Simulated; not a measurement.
# Direct or indirect: PbI2 (P-3m1)

```cif
data_structure
_symmetry_space_group_name_H-M 'P-3m1'
_symmetry_Int_Tables_number 164
_cell_length_a 4.5550
_cell_length_b 4.5550
_cell_length_c 6.9770
_cell_angle_alpha 90.000
_cell_angle_beta 90.000
_cell_angle_gamma 120.000
_cell_volume 125.36
loop_
_atom_site_label
_atom_site_type_symbol
_atom_site_symmetry_multiplicity
_atom_site_Wyckoff_symbol
_atom_site_fract_x
_atom_site_fract_y
_atom_site_fract_z
_atom_site_occupancy
Pb1 Pb 1 a 0.00000 0.00000 0.00000 1
I1 I 2 d 0.66667 0.33333 0.73500 1
```

Method: PBE, independent particles, without spin-orbit coupling, line width 0.15 eV (Gaussian). The band structure gives a fundamental gap of 2.22 eV. The spectrum of vertical transitions near the edge:

```json
{"E (eV)": "1.74", "Im ε, E ∥ xy": "0.00", "Im ε, E ∥ z": "0.00"}
{"E (eV)": "1.86", "Im ε, E ∥ xy": "0.00", "Im ε, E ∥ z": "0.00"}
{"E (eV)": "1.98", "Im ε, E ∥ xy": "0.00", "Im ε, E ∥ z": "0.00"}
{"E (eV)": "2.10", "Im ε, E ∥ xy": "0.00", "Im ε, E ∥ z": "0.02"}
{"E (eV)": "2.22", "Im ε, E ∥ xy": "0.01", "Im ε, E ∥ z": "0.11"}
{"E (eV)": "2.34", "Im ε, E ∥ xy": "0.02", "Im ε, E ∥ z": "0.26"}
{"E (eV)": "2.46", "Im ε, E ∥ xy": "0.08", "Im ε, E ∥ z": "0.42"}
{"E (eV)": "2.58", "Im ε, E ∥ xy": "0.23", "Im ε, E ∥ z": "0.64"}
{"E (eV)": "2.70", "Im ε, E ∥ xy": "0.57", "Im ε, E ∥ z": "1.02"}
{"E (eV)": "2.82", "Im ε, E ∥ xy": "1.22", "Im ε, E ∥ z": "1.49"}
{"E (eV)": "2.94", "Im ε, E ∥ xy": "2.11", "Im ε, E ∥ z": "1.83"}
{"E (eV)": "3.06", "Im ε, E ∥ xy": "3.53", "Im ε, E ∥ z": "2.26"}
{"E (eV)": "3.18", "Im ε, E ∥ xy": "5.91", "Im ε, E ∥ z": "3.32"}
{"E (eV)": "3.30", "Im ε, E ∥ xy": "9.90", "Im ε, E ∥ z": "5.13"}
{"E (eV)": "3.42", "Im ε, E ∥ xy": "14.92", "Im ε, E ∥ z": "6.97"}
{"E (eV)": "3.54", "Im ε, E ∥ xy": "17.80", "Im ε, E ∥ z": "8.28"}
{"E (eV)": "3.66", "Im ε, E ∥ xy": "18.45", "Im ε, E ∥ z": "9.89"}
{"E (eV)": "3.78", "Im ε, E ∥ xy": "18.45", "Im ε, E ∥ z": "12.41"}
{"E (eV)": "3.90", "Im ε, E ∥ xy": "17.95", "Im ε, E ∥ z": "14.88"}
```

Is the gap direct or indirect, and about where do vertical transitions set in?

Direct: the band path has its least direct gap at the fundamental one, 2.22 eV, and the curves rise from there. Lines are broadened by 0.15 eV, which spreads the edge. Along the first axis the transitions at the gap are weak, so the curve there climbs slowly.

What the underlying runs cost (PBE, PbI2, 3 atoms, k-mesh 6×6×4, cutoff 420 eV), all on 4 threads of Arm Neoverse V1, shared host:

| run | dense mesh | wall time |
| --- | --- | --- |
| SCF and bands | – | 3.1 s |
| SCF and optical response | 9×9×5 | 60 s |

[Logs are printed without paths, hosts, clocks, repeated set-up lines and the standing remarks that a program may print on its own settings, such as how far it seeks lower states.]
